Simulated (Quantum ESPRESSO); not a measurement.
# Exchange striction in MnPd: magnetic stress and shift of the in-plane energy minimum between two spin orders

Ordered MnPd is an antiferromagnet used in thin films to pin a neighbouring ferromagnet. A film takes its in-plane lengths partly from its substrate, so it matters how strongly those lengths are coupled to the magnetic order. Here the ferromagnetic state F is set against an antiparallel state N with wave vector q = (0, ½, 0). With what stress does the change of order push on the lattice, and how far does the energy minimum move?

Both in-plane lengths are multiplied by the same factor x, and z is held. The starting structure came from the Crystallography Open Database. The energies are computed in the local density approximation (LDA) and are given per atom.

| quantity | symbol | value | unit | origin |
| --- | --- | --- | --- | --- |
| step of x | h | 0.02 | – | set in the calculation |
| middle value of x | x_2 | 0.96 | – | set in the calculation |
| volume per atom at x = 1 | v | 14.84 | Å³ | from the cell |

Constants: 160.22 GPa per eV/Å³.

Energies per atom (common zero) and largest site moment against the scale factor x of the in-plane lengths x and y (z held) (computed: Quantum ESPRESSO, LDA, smearing 0.05 eV, collinear, positions scaled with the cell):

| x | E antiparallel (meV) | E ferromagnetic (meV) | moment, ferromagnetic (μB) |
| --- | --- | --- | --- |
| 0.9400 | 3.578 | 122.9 | 3.422 |
| 0.9600 | 0 | 98.49 | 3.618 |
| 0.9800 | 19.47 | 98.64 | 3.735 |

## A student's solution (contains a mistake)

> Call the three points x₁, x₂ and x₃. The energy difference is ΔE = E_F − E_N, and its slope is
>
> ΔE′ = [ΔE(x₃) − ΔE(x₁)]/(2h)
>
> ΔE′ = [(98.64 − 19.47) − (122.9 − 3.578)]/(2 × 0.02) = −1004 meV
>
> The curvature of the antiparallel curve is its second difference over the step:
>
> C_N = (19.47 − 2 × 0 + 3.578)/0.02 = 1152 meV
>
> A linear term moves the minimum of a parabola by
>
> δ₁ = −ΔE′/C_N = 1004/1152 = 87.2 %
>
> The ferromagnetic state is therefore much wider in the plane.

## A lattice that is too soft

The slope is right, but the curvature is not. A second derivative is a difference of two slopes, each already divided by h, divided by h once more. The second difference must therefore be divided by h². Units do not expose the slip, because x has none.

The table does expose it. The ferromagnetic energy is almost equal at x = 0.96 and x = 0.98 and higher at 0.94, so its minimum lies near 0.97, inside the computed range. A shift of 87.2 % is impossible there.

The stiffness gives a second warning. The student's C_N divided by the volume per atom is roughly 12 GPa. Some very soft solids have moduli of that size, but a transition-metal alloy does not. The correct value is fifty times larger.

## From exchange to a force on the lattice

The starting equation is

E_F(x) = E_N(x) + ΔE(x)

If the moments are treated as fixed in size and coupled in pairs, turning an antiparallel bond parallel changes its energy from +J to −J. Hence

ΔE = −2 Σ n J

where n counts the reversed bonds of each length per atom. Since J depends on distance, ΔE depends on x. This is exchange striction, and −ΔE′ is the generalised force.

When x grows by dx, both in-plane lengths grow, and a stress P_mag does the work 2vP_mag dx. Therefore

P_mag = −ΔE′/(2v)

A positive value pushes outward. It is an average over x and y, which the stripe-like order N makes inequivalent. The slope is taken at x = 0.96, whereas v belongs to the cell at x = 1; on the actual faces at x = 0.96 the stress is about 4 % larger.

Near its minimum the antiparallel curve is taken as a parabola, apart from a constant:

E_N = (C_N/2)(x − x_N)²

If ΔE is taken as linear, the minimum moves by

δ₁ = −ΔE′/C_N

If ΔE is also curved, the stiffness becomes C_F = C_N + ΔE″, and the slope must be taken at x_N:

δ₂ = −ΔE′(x_N)/C_F

This equals the distance between the minima of the two parabolas, which is the easier way to compute it.

## The working redone

The antiparallel curvature and minimum are

C_N = (19.47 − 2 × 0 + 3.578)/0.02² = 57620 meV

x_N = 0.96 − (19.47 − 3.578)/(2 × 0.02 × 57620) = 0.953105

The student's slope gives the stress at x = 0.96, with 1004 meV = 1.004 eV and 1 eV/Å³ = 160.22 GPa:

P_mag = 1.004/(2 × 14.84) × 160.22 = 5.42 GPa

The linear estimate of the shift is

δ₁ = 1004/57620 = 1.74 %

For the second estimate, the ferromagnetic parabola gives

C_F = (98.64 − 2 × 98.49 + 122.9)/0.02² = 61400 meV

δ₂ = 0.96 − (98.64 − 122.9)/(2 × 0.02 × 61400) − 0.953105 = 1.68 %

Both shifts are percentages of the length at x = 1.

## Does the growing moment drive the expansion?

The ferromagnetic moment m grows with x, at the rate

d ln m²/dx = 2 ln(3.735/3.422)/(2 × 0.02) = 4.38

If J simply followed m², ΔE would grow with x at this rate. Instead it falls, at a relative rate of about −10. Within the bond picture, the weakening of the antiparallel coupling with distance must therefore outweigh the growth of the moment. This is an argument, not a separation of the energy: a moment that changes size also changes the energy of its own atom. The shift formulas do not depend on the bond picture.

## Comparison with the full curves

| quantity | by hand | reference | unit | hand value less reference |
| --- | --- | --- | --- | --- |
| shift of the minimum, linear response of the other state's lattice | 1.74 | 1.63 (a) | % | +0.11 (+6.7 %) |
| shift of the minimum, ferromagnetic parabola | 1.68 | 1.63 (a) | % | +0.050 (+3.1 %) |

(a) Full calculation: Quantum ESPRESSO, LDA, smearing 0.05 eV, minima of cubic fits to all 7 computed points of both curves.

The reference comes from cubic fits to seven points per curve at the same LDA level. It tests the reduction to three points and parabolas, not the LDA energies.

Just over half of the linear estimate's excess disappears when the curvature of ΔE is included. The stiffness rises by about 7 %, while the slope at x_N is about 3 % steeper than at x₂, so the two corrections partly cancel.

The remaining 0.050 % comes mainly from the fit behind the reference, not from the parabolas. Four of the seven points lie at larger x than the three used here, and a single cubic cannot follow the ferromagnetic curve exactly over so wide a range. It places the ferromagnetic minimum at slightly too small an x. Followed closely near the minima, the computed points put them about 1.7 % apart, in line with the second estimate. A reference obtained by fitting has an error of its own, and here that error is as large as the miss.

## What the agreement says about MnPd

At x = 0.96, changing the order from N to F pushes outward on the plane with a stress of 5.42 GPa, and the resulting shift is small enough for parabolas to describe it well. The ferromagnetic state prefers in-plane lengths larger by about 1.7 % of the length at x = 1, and the two orders have similar stiffness.

The same slope tells how a substrate acts on the two orders, but only close to x = 0.96. There, stretching the plane by 1 % of the length at x = 1 lowers the energy excess of the ferromagnetic state by about 10 meV per atom. At x = 0.98 the excess is still 79.17 meV, so a modest stretch weakens the preference for antiparallel order without reversing it.

A real film is likely to lie elsewhere. The measured starting structure has x = 1, but with z held the LDA minimum of N lies at x = 0.953105 and that of F near 0.97. A film near the measured length is thus outside the three points used here. The computed points at larger x show the excess falling clearly more slowly there, so both the 10 meV and the 5.42 GPa are too large for such a film.

Two further limits concern this substance. In the order known for MnPd, neighbouring Mn moments in the plane alternate along both x and y, whereas in N they alternate along y only. The shift therefore belongs to the computed pair of states, not to a transition from the observed order. Moreover, z is held and x and y are kept equal. Symmetry leaves the atoms no free positions in either state, but relaxing the cell shape would soften the lattice and let magnetic stress along z act as well, so the fully relaxed in-plane shift could be larger or smaller.

Wall times in the study that this comes from, which may hold more runs than are used here (Quantum ESPRESSO's pw.x, SCF, MnPd, cutoff 544.2 eV), all on 2 MPI ranks of Arm Neoverse V1, shared host:

| level | atoms | k-mesh | runs | wall time |
| --- | --- | --- | --- | --- |
| LDA, spin-polarised | 2 | 10×10×10 | 7 | 43 to 55 s each |
| LDA, spin-polarised | 4 | 10×5×10 | 7 | 2.7 to 3.1 min each |
| LDA | 2 | 10×10×10 | 7 | 21 to 24 s each |

[This study's Quantum ESPRESSO runs used version 7.5.]
